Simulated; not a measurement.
# Cs2CrCl4: parallel and opposed starts

Does Cs2CrCl4 prefer parallel or opposed moments?

Program: an electronic-structure code. Level of theory: PBEsol with U = 3.5 eV on Cr d; plane-wave spin-polarised DFT, collinear, default PAW files, self-consistent single point. Results are calculated unless marked as measured.

## (1) The starting structure

The structure is tetragonal, space group I4/mmm (No. 139). Conventional cell: a = 5.108 Å, b = 5.108 Å, c = 16.820 Å, α = 90.00°, β = 90.00°, γ = 90.00°. Nearest to Cs lie 9 Cl at 3.50 to 3.61 Å. Nearest to Cr lie 6 Cl at 2.45 to 2.55 Å. Nearest to Cl lie 2 Cr at 2.55 Å and 4 Cs at 3.50 Å. Cl has 1 Cr at 2.45 Å and 5 Cs at 3.56 to 3.61 Å nearest. Farther neighbours and most contacts between anions are not listed.

## (2) Start 1: ferro +

A self-consistent run from these starting moments shows which magnetic state they lead to.

All moments start parallel, the simplest order.

File input.yaml:

```yaml
crystal:
  lattice:
    - [-2.5538807665, 2.5538807665, 8.4102168782]
    - [2.5538807665, -2.5538807665, 8.4102168782]
    - [2.5538807665, 2.5538807665, -8.4102168782]
  atoms:
    - { symbol: Cs, position: [0.3574136, 0.3574136, 0.0] }
    - { symbol: Cs, position: [0.6425864, 0.6425864, 0.0] }
    - { symbol: Cr, position: [0.0, 0.0, 0.0], spin: 3.0 }
    - { symbol: Cl, position: [0.0, 0.5, 0.5] }
    - { symbol: Cl, position: [0.5, 0.0, 0.5] }
    - { symbol: Cl, position: [0.85425954, 0.85425954, 0.0] }
    - { symbol: Cl, position: [0.14574046, 0.14574046, 0.0] }
magnetization:
  spin_polarized: true
kpoints:
  mp_grid: { grid: [6, 6, 6] }
hamiltonian:
  xc: pbesol
  hubbard:
    sites: [{ species: Cr, l: d, u_eff: 3.5 }]
    projectors: ortho-atomic
scf:
  occupations: { method: fermi_dirac, width: 0.02 }
checkpoint:
  write: ground.run
  compress: false
  write_wavefunctions: false
  write_every: 100000
```

On the command line:

```console
$ dft run input.yaml --threads 4 --pin off --max-ram 8192MiB --backend cpu --events-out ev --progress --plain --runs-dir out
```

Numbers of over 12 decimals in the logs are rounded to 6 here.

What it wrote:

```text
basis.fft_grid_basis auto: the FFT boxes are laid along the combinations [[1, 0, 1], [0, 1, 1], [0, 0, 1]] of the cell's own vectors, 5.108, 5.108 and 9.153 Å long. The dense box has 36×36×64 points. Along the cell's own vectors, as sized, it would have 64×64×64, 3.16 times as many. Of the 16 symmetry operations that the crystal satisfies within crystal.symmetry.tolerance (time reversal apart; of a slab, those that k [...]
Engine: dft, aarch64-unknown-linux-gnu
Pseudopotentials: kind: paw
Pseudopotential: Cs, paw, valence charge 9, recommended cutoff 420 eV (normal), Cs.paw
Pseudopotential: Cr, paw, valence charge 14, recommended cutoff 420 eV (normal), Cr.paw
Pseudopotential: Cl, paw, valence charge 7, recommended cutoff 420 eV (normal), Cl.paw
Functional definition: PBEsol
  exchange = pbesol_x
  correlation = pbesol_c
Crystal: 7 atoms, lattice volume = 219.416 Å³
Basis set: ecut = 420 eV, 4285 PW (Γ), FFT grids on a1+a3, a2+a3, a3
Bands: 39, of which v1, the nominal top of the filled ones, is band 30 counted from 1 (29 counted from 0)
Symmetry: 16 space group operations
Space group: I4/mmm (ITA 139), of the structure as read, at distance tolerance 6.0e-5 Å
Magnetic group: BNS 139.531 (UNI 1191), of the structure as read, at distance tolerance 6.0e-5 Å
k-points: 30 of 216
Non-local potential: Cs, projectors of the file, l = 0: 3, l = 1: 2, l = 2: 2, l = 3: 2
Non-local potential: Cr, projectors of the file, l = 0: 3, l = 1: 2, l = 2: 3, l = 3: 1
Non-local potential: Cl, projectors of the file, l = 0: 2, l = 1: 2, l = 2: 2
PAW form: soft (Blöchl's): semilocal exchange-correlation on the pseudo side does not see the compensation charge
PAW frozen core: Cs, regenerated for the run's functional, and the local potential with it (the file was generated under x = pbe(κ = 0.804, μ = 0.219515), c = pbe(β = 0.066725))
PAW frozen core: Cr, regenerated for the run's functional, and the local potential with it (the file was generated under x = pbe(κ = 0.804, μ = 0.219515), c = pbe(β = 0.066725))
PAW frozen core: Cl, regenerated for the run's functional, and the local potential with it (the file was generated under x = pbe(κ = 0.804, μ = 0.219515), c = pbe(β = 0.066725))
PAW one-centre angular grid: Cs, 194 points (default); XC on 64 Gauss nodes
PAW one-centre angular grid: Cr, 590 points (default); XC on 64 Gauss nodes
PAW one-centre angular grid: Cl, 110 points (default); XC on 64 Gauss nodes
Initial density: superposition of atomic densities (chi_scale 0.1, normalization cell, long waves kept (reshape's long-wave potential 0.14 eV rms))
Starting moments: Σ|m| = 3 μB on 1 of 7 sites
Initial wavefunctions: pseudopotential atomic-orbital guess
Functional: x = pbesol(κ = 0.804, μ = 0.123457), c = pbesol(β = 0.046)
SCF iter   1: F=—  HF=-18774.932476 eV  |F-HF|=—  |Δ(HF+E_count)|=         —  Δρ=3.33e-2 (↑3.33e-2 ↓2.11e-2)  dr2=6.58e0  dr2_m=7.46e-1  M=4.000 μB ∫|m|=4.338 μB  β_m=1.00  ethr=3.10e-3  ⟨swp⟩=9.0  Hψ=11077  notcnv=0
preconditioner: auto → Resta (q_TF=auto, 2.198 Å⁻¹)  ε∞=4.0  [insulator: Δε(μ)=0.344 eV  Ē_g=9.999 eV  σ=0.020 eV  W_gap=1.00  n_scr=32 (ndim 8)  ℏωp=17.4 eV  f_vac=0.026  D(μ)=0.00/eV (n_scr^D=0)  ε∞_Penn≈4.0]
spin=Collinear: Resta preconditioning applied to the charge; magnetization (m = ρ↑ − ρ↓) channel mixes plain (no charge-response kernel on spin).
SCF iter   2: F=—  HF=-18773.928661 eV  |F-HF|=—  |Δ(HF+E_count)|=    1.00e0  Δρ=1.08e-2 (↑1.08e-2 ↓1.02e-2)  dr2=2.37e0  dr2_m=1.16e-2  M=4.000 μB ∫|m|=4.396 μB  β_m=1.00  ethr=3.10e-3  ⟨swp⟩=3.0  Hψ=4868  notcnv=0  defer=167
SCF iter   3: F=—  HF=-18773.525082 eV  |F-HF|=—  |Δ(HF+E_count)|=   4.04e-1  Δρ=4.54e-3 (↑4.54e-3 ↓4.02e-3)  dr2=5.00e-1  dr2_m=1.11e-3  M=4.000 μB ∫|m|=4.397 μB  β_m=0.30  ethr=3.10e-3  ⟨swp⟩=3.5  Hψ=4372  notcnv=0  defer=155
SCF iter   4: F=—  HF=-18773.501479 eV  |F-HF|=—  |Δ(HF+E_count)|=   2.36e-2  Δρ=2.82e-3 (↑2.82e-3 ↓2.77e-3)  dr2=9.30e-2  dr2_m=1.01e-3  M=4.000 μB ∫|m|=4.413 μB  β_m=1.00  ethr=8.34e-4  ⟨swp⟩=3.9  Hψ=4920  notcnv=0  defer=151
SCF iter   5: F=—  HF=-18773.547518 eV  |F-HF|=—  |Δ(HF+E_count)|=   4.60e-2  Δρ=9.91e-4 (↑9.91e-4 ↓8.41e-4)  dr2=6.98e-3  dr2_m=1.31e-4  M=4.000 μB ∫|m|=4.430 μB  β_m=1.00  ethr=1.55e-4  ⟨swp⟩=3.2  Hψ=4408  notcnv=0  defer=150
SCF iter   6: F=—  HF=-18773.585330 eV  |F-HF|=—  |Δ(HF+E_count)|=   3.78e-2  Δρ=6.91e-4 (↑6.91e-4 ↓5.71e-4)  dr2=2.70e-3  dr2_m=7.89e-5  M=4.000 μB ∫|m|=4.426 μB  β_m=0.30  ethr=1.16e-5  ⟨swp⟩=2.5  Hψ=3375  notcnv=0  defer=153
Mixer restart at iter 6: flushing history
spin-set hold released at iteration 6 (site moments contracting): the magnetisation degrees of freedom join the quasi-Newton model from the next iteration; the mixer history was flushed
SCF iter   7: F=—  HF=-18773.605897 eV  |F-HF|=—  |Δ(HF+E_count)|=   2.06e-2  Δρ=6.56e-4 (↑6.56e-4 ↓4.23e-4)  dr2=1.66e-3  dr2_m=1.39e-4  M=4.000 μB ∫|m|=4.423 μB  β_m=0.65  ethr=4.50e-6  ⟨swp⟩=2.0  Hψ=2756  notcnv=0  defer=153
SCF iter   8: F=—  HF=-18773.633502 eV  |F-HF|=—  |Δ(HF+E_count)|=   2.76e-2  Δρ=1.42e-3 (↑1.42e-3 ↓9.06e-5)  dr2=1.66e-3  dr2_m=1.08e-3  M=4.000 μB ∫|m|=4.406 μB  β_m=0.82  ethr=2.77e-6  ⟨swp⟩=3.0  Hψ=4585  notcnv=0  defer=153
SCF iter   9: F=—  HF=-18773.635837 eV  |F-HF|=—  |Δ(HF+E_count)|=   2.34e-3  Δρ=1.70e-3 (↑1.70e-3 ↓1.10e-4)  dr2=2.29e-3  dr2_m=1.55e-3  M=4.000 μB ∫|m|=4.399 μB  β_m=0.91  ethr=2.77e-6  ⟨swp⟩=1.6  Hψ=3105  notcnv=0  defer=153
[...]
SCF iter  57: F=—  HF=-18773.674530 eV  |F-HF|=—  |Δ(HF+E_count)|=   3.09e-3  Δρ=5.56e-4 (↑5.56e-4 ↓9.07e-5)  dr2=2.29e-4  dr2_m=1.90e-4  M=4.000 μB ∫|m|=4.256 μB  β_m=0.78  ethr=3.37e-6  ⟨swp⟩=2.0  Hψ=3865  notcnv=0  defer=160
SCF iter  58: F=—  HF=-18773.674053 eV  |F-HF|=—  |Δ(HF+E_count)|=   4.77e-4  Δρ=9.17e-5 (↑9.17e-5 ↓3.00e-5)  dr2=2.94e-5  dr2_m=4.20e-6  M=4.000 μB ∫|m|=4.260 μB  β_m=0.79  ethr=3.81e-7  ⟨swp⟩=2.0  Hψ=4217  notcnv=0  defer=160
SCF iter  59: F=—  HF=-18773.674058 eV  |F-HF|=—  |Δ(HF+E_count)|=   5.49e-6  Δρ=5.01e-5 (↑5.01e-5 ↓1.58e-5)  dr2=3.55e-6  dr2_m=1.21e-6  M=4.000 μB ∫|m|=4.261 μB  β_m=0.73  ethr=4.90e-8  ⟨swp⟩=2.0  Hψ=4040  notcnv=0  defer=161
SCF iter  60: F=—  HF=-18773.674056 eV  |F-HF|=—  |Δ(HF+E_count)|=   2.47e-6  Δρ=7.86e-6 (↑7.86e-6 ↓5.72e-6)  dr2=3.77e-7  dr2_m=4.79e-8  M=4.000 μB ∫|m|=4.261 μB  β_m=0.85  ethr=5.92e-9  ⟨swp⟩=2.0  Hψ=3957  notcnv=0  defer=161
SCF iter  61: F=—  HF=-18773.674056 eV  |F-HF|=—  |Δ(HF+E_count)|=   2.41e-8  Δρ=4.09e-6 (↑4.09e-6 ↓1.54e-6)  dr2=5.78e-8  dr2_m=4.82e-9  M=4.000 μB ∫|m|=4.261 μB  β_m=0.91  ethr=6.29e-10  ⟨swp⟩=2.1  Hψ=3668  notcnv=0  defer=161
SCF iter  62: F=-18773.674056 eV  HF=-18773.674056 eV  |F-HF|=1.17e-9  |Δ(HF+E_count)|=   5.82e-8  Δρ=8.69e-7 (↑8.69e-7 ↓6.75e-7)  dr2=6.46e-9  dr2_m=7.39e-11  M=4.000 μB ∫|m|=4.261 μB  ethr=9.63e-11  ⟨swp⟩=1.0  Hψ=6705  notcnv=0
SCF 1 converged in 62 iterations: F = -18773.674056 eV  dr2 = 6.46e-9
  greatest PAW one-centre occupation: 1.000 electrons in one spin orbital (limit 2), on the Cr atom at site 2 (counted from 0), in its partial waves of l = 0
Symmetry: 8 space group operations
k-points: 46 of 216
Initial density: read from a saved state, or passed on in memory by an earlier SCF of this step, an earlier step, the calling program or the single point that the run made first
Starting moments: Σ|m| = 3 μB on 1 of 7 sites; this step starts from the density that it was given
Initial wavefunctions: those read from a saved state, or passed on in memory by an earlier step or the calling program
iter 1 solved again at ethr=1.07e-11 eV; its pass at ethr=1.67e-6 eV (dr2=6.42e-9 eV) is discarded
SCF iter   1: F=—  HF=-18773.674056 eV  |F-HF|=—  |Δ(HF+E_count)|=         —  Δρ=8.68e-7 (↑8.68e-7 ↓6.72e-7)  dr2=6.42e-9  dr2_m=7.44e-11  M=4.000 μB ∫|m|=4.261 μB  ethr=1.07e-11  ⟨swp⟩=1.0  Hψ=19517  notcnv=0
preconditioner: auto → Resta (q_TF=auto, 2.198 Å⁻¹)  ε∞=3.6  [insulator: Δε(μ)=0.222 eV  Ē_g=10.870 eV  σ=0.020 eV  W_gap=0.99  n_scr=32 (ndim 8)  ℏωp=17.4 eV  f_vac=0.102  D(μ)=0.01/eV (n_scr^D=0)  ε∞_Penn≈3.6]
spin=Collinear: Resta preconditioning applied to the charge; magnetization (m = ρ↑ − ρ↓) channel mixes plain (no charge-response kernel on spin).
SCF iter   2: F=—  HF=-18773.674059 eV  |F-HF|=—  |Δ(HF+E_count)|=   2.88e-6  Δρ=3.93e-5 (↑3.93e-5 ↓1.88e-5)  dr2=1.07e-5  dr2_m=3.77e-7  M=4.000 μB ∫|m|=4.261 μB  ethr=1.67e-6  ⟨swp⟩=1.0  Hψ=11874  notcnv=0
SCF iter   3: F=-18773.674056 eV  HF=-18773.674056 eV  |F-HF|=2.88e-8  |Δ(HF+E_count)|=   2.86e-6  Δρ=1.99e-6 (↑1.99e-6 ↓1.60e-6)  dr2=3.08e-8  dr2_m=7.29e-10  M=4.000 μB ∫|m|=4.261 μB  ethr=1.67e-10  ⟨swp⟩=2.0  Hψ=8780  notcnv=0
an SCF along what the orbitals of the run's state read of its open shells (or to have them read: on a GPU, or by another smearing), with 8 of the crystal's symmetry operations given up (46 k-points in place of 30), reached no lower state that the run goes on to. This is no proof of a minimum
SCF converged after 62 iterations
Magnetization: 4.0000 μB (32.0000 up, 28.0000 down)
Absolute magnetization: 4.2588 μB (∫|ρ↑−ρ↓|, with the PAW one-centre terms)
Spin contamination: 0.0439 ħ² per cell (⟨S²⟩ above its minimum at these occupations)
Per-site moments (μB) at R_I (Å): [(0.000341504, 1.445191), (0.000341504, 1.445191), (3.503204, 1.011210), (0.00234418, 1.053476), (0.00234418, 1.053476), (-0.026312, 1.011210), (-0.026312, 1.011210)]
Free energy (F): -18773.674056 eV
Harris-Foulkes:  -18773.674056 eV  (|F-HF|=1.17e-9)
Internal energy: -18773.674018 eV  (E = F + TS)
E sigma→0 (E₀):  -18773.674037 eV
Entropy (-TS):   -0.000038 eV (-0.005 meV/atom)
Fermi energy:    5.234565 eV
--- Per-component energies (eV) ---
  E_band       = -495.905727
  E_kinetic    = 1269.999985
  E_local      = -4704.945659  (includes V_loc(G=0)·N_el)
  E_nonlocal   = 265.003130
  E_hartree    = 1935.557845
  E_xc         = -906.664860
  E_vxc        = -913.661506  (∫ρ·V_xc dr)
  E_hubbard    = 1.023805  (on-site DFT+U / exact-exchange correction)
  E_vhub       = -5.966340  (the Hubbard potential's part of the band-sum identity)
  E_paw        = -13706.125573  (= ΣΔE_a)
  E_vpaw       = -277.454225  (= ΣTr[D̂ρ^β])
  E_aug_tail   = 0.000727  (compensation charges beyond the density's cutoff)
  E_ewald      = -2928.285467
  E_core_change = 0.762048  (= ΣΔE_core)
  E_smearing   = -0.000038  (= −TS)
  E_closure    = 0.000000  (closes the sum)
  Σ components = -18773.674056   (vs F -18773.674056, Δ=0.00e0)
Occupation matrices written to <dir>
```

Wall time 75 s (4 threads of Arm Neoverse V2, shared host); peak memory 1.9 GiB.

The column dr2 measures how far the density is from self-consistency, as an energy; F and HF (Harris–Foulkes) agree once it is small.

Site moment by atom:

| atom | site moment (μB) |
| --- | --- |
| Cs1 | 0.00 |
| Cs2 | 0.00 |
| Cr3 | 3.50 |
| Cl4 | 0.00 |
| Cl5 | 0.00 |
| Cl6 | -0.03 |
| Cl7 | -0.03 |

The run ends ferromagnetic, with moments up to 3.50 μB.

## (3) Start 2: antiferro q=(0,0,1/2) +−

Wavevectors q are in fractions of the reciprocal vectors of the first cell as typed.

Opposed moments come next; the k mesh has the same density, so that energies compare.

To compare like with like, the orbital state of the lowest run so far is carried over.

This order needs a doubled cell of 14 atoms.

File input.yaml:

```yaml
crystal:
  lattice:
    - [-2.5538807665, 2.5538807665, 8.4102168782]
    - [2.5538807665, -2.5538807665, 8.4102168782]
    - [5.107761533, 5.107761533, -16.8204337564]
  atoms:
    - { symbol: Cs, position: [0.3574136, 0.3574136, 0.0] }
    - { symbol: Cs, position: [0.3574136, 0.3574136, 0.5] }
    - { symbol: Cs, position: [0.6425864, 0.6425864, 0.0] }
    - { symbol: Cs, position: [0.6425864, 0.6425864, 0.5] }
    - { symbol: Cr, position: [0.0, 0.0, 0.0], spin: 3.0 }
    - { symbol: Cr, position: [0.0, 0.0, 0.5], spin: -3.0 }
    - { symbol: Cl, position: [0.0, 0.5, 0.25] }
    - { symbol: Cl, position: [0.0, 0.5, 0.75] }
    - { symbol: Cl, position: [0.5, 0.0, 0.25] }
    - { symbol: Cl, position: [0.5, 0.0, 0.75] }
    - { symbol: Cl, position: [0.85425954, 0.85425954, 0.0] }
    - { symbol: Cl, position: [0.85425954, 0.85425954, 0.5] }
    - { symbol: Cl, position: [0.14574046, 0.14574046, 0.0] }
    - { symbol: Cl, position: [0.14574046, 0.14574046, 0.5] }
magnetization:
  spin_polarized: true
kpoints:
  mp_grid: { grid: [6, 6, 3] }
hamiltonian:
  xc: pbesol
  hubbard:
    occupation_matrices:
      a2_more:
        matrix:
          - [0.3124, 0.0, 0.0, 0.0, 0.0]
          - [0.0, 0.9924, 0.0, 0.0, 0.0]
          - [0.0, 0.0, 0.9924, 0.0, 0.0]
          - [0.0, 0.0, 0.0, 0.9535, 0.0]
          - [0.0, 0.0, 0.0, 0.0, 0.9939]
      a2_less:
        matrix:
          - [0.1335, 0.0, 0.0, 0.0, 0.0]
          - [0.0, 0.0398, 0.0, 0.0, 0.0]
          - [0.0, 0.0, 0.0398, 0.0, 0.0]
          - [0.0, 0.0, 0.0, 0.0894, 0.0]
          - [0.0, 0.0, 0.0, 0.0, 0.0324]
    sites:
      - { site: 4, l: d, u_eff: 3.5, starting_ns: [{ spin: up, occupation_matrix: a2_more }, { spin: down, occupation_matrix: a2_less }] }
      - { site: 5, l: d, u_eff: 3.5, starting_ns: [{ spin: up, occupation_matrix: a2_less }, { spin: down, occupation_matrix: a2_more }] }
    projectors: ortho-atomic
scf:
  occupations: { method: fermi_dirac, width: 0.02 }
  lower_state_search: "off"
checkpoint:
  write: ground.run
  compress: false
  write_wavefunctions: false
  write_every: 100000
```

What it wrote:

```text
[...]
Crystal: 14 atoms, lattice volume = 438.832 Å³
Basis set: ecut = 420 eV, 8541 PW (Γ), FFT grids on a1+a2+a3, a2, −a1+a2
Bands: 77, of which v1, the nominal top of the filled ones, is band 60 counted from 1 (59 counted from 0)
Symmetry: 8 space group operations
[...]
k-points: 26 of 108
[...]
Starting moments: Σ|m| = 6 μB on 2 of 14 sites
Starting magnetic order: antiferromagnet; a translation exchanges its spin sublattices: spin-degenerate at every k-point
[...]
SCF iter   1: F=—  HF=-37550.476291 eV  |F-HF|=—  |Δ(HF+E_count)|=         —  Δρ=2.62e-2 (↑2.62e-2 ↓2.62e-2)  dr2=1.16e1  dr2_m=1.25e0  M=0.000 μB ∫|m|=7.987 μB  β_m=1.00  ethr=3.10e-3  ⟨swp⟩=7.0  Hψ=8452  notcnv=0  defer=121
[...]
SCF iter  12: F=-37547.284659 eV  HF=-37547.284659 eV  |F-HF|=2.00e-8  |Δ(HF+E_count)|=   4.37e-6  Δρ=2.64e-6 (↑2.64e-6 ↓2.64e-6)  dr2=8.21e-8  dr2_m=1.18e-8  M=0.000 μB ∫|m|=8.222 μB  ethr=8.33e-11  ⟨swp⟩=2.0  Hψ=5480  notcnv=0
SCF 1 converged in 12 iterations: F = -37547.284659 eV  dr2 = 8.21e-8
[...]
SCF converged after 12 iterations
Magnetization: 0.0000 μB (60.0000 up, 60.0000 down)
Absolute magnetization: 8.2185 μB (∫|ρ↑−ρ↓|, with the PAW one-centre terms)
[...]
Per-site moments (μB) at R_I (Å): [(-0.000717668, 1.445191), (0.000717668, 1.445191), (-0.000717668, 1.445191), (0.000717668, 1.445191), (3.456324, 1.011210), (-3.456324, 1.011210), (3.2470700240750685e-16, 1.053476), (-3.3982063580563194e-16, 1.053476), (-6.937419627659931e-17, 1.053476), (6.134836909011123e-17, 1.053476), (-0.022841, 1.011210), (0.022841, 1.011210), (-0.022841, 1.011210), (0.022841, 1.011210)]
Free energy (F): -37547.284659 eV
[...]
Internal energy: -37547.284659 eV  (E = F + TS)
E sigma→0 (E₀):  -37547.284659 eV
Fermi energy:    4.969612 eV
[...]
--- Specified on-site occupations, and those of the state reported ---
  electrons in the specified blocks: 9.1590 specified, 9.1335 found
  site 5 (l=d) ↓: largest change of an orbital's occupation 0.0611; electrons 4.2446 specified, 4.2087 found; spectral distance 0.0664
  site 4 (l=d) ↑: largest change of an orbital's occupation 0.0611; electrons 4.2446 specified, 4.2087 found; spectral distance 0.0664
[...]
Occupation matrices written to <dir>
```

It took 24 s on 4 threads; peak memory 2.1 GiB; 96 s of CPU time.

(Part 1 of 2 ends here.)

[Logs and program files are shortened in this print: banners, set-up blocks, solver, clock and traceback lines can be left out without a mark of their own.]

[Logs are printed without paths, hosts, clocks, repeated set-up lines and the standing remarks that a program may print on its own settings, such as how far it seeks lower states.]

[Hosts, paths, dates, database ids (printed as entryN), source tags and the programs' standing remarks are cut or masked in the printed files.]

[Where a cell is said to come from a database of computed structures, the database is the Materials Project.]
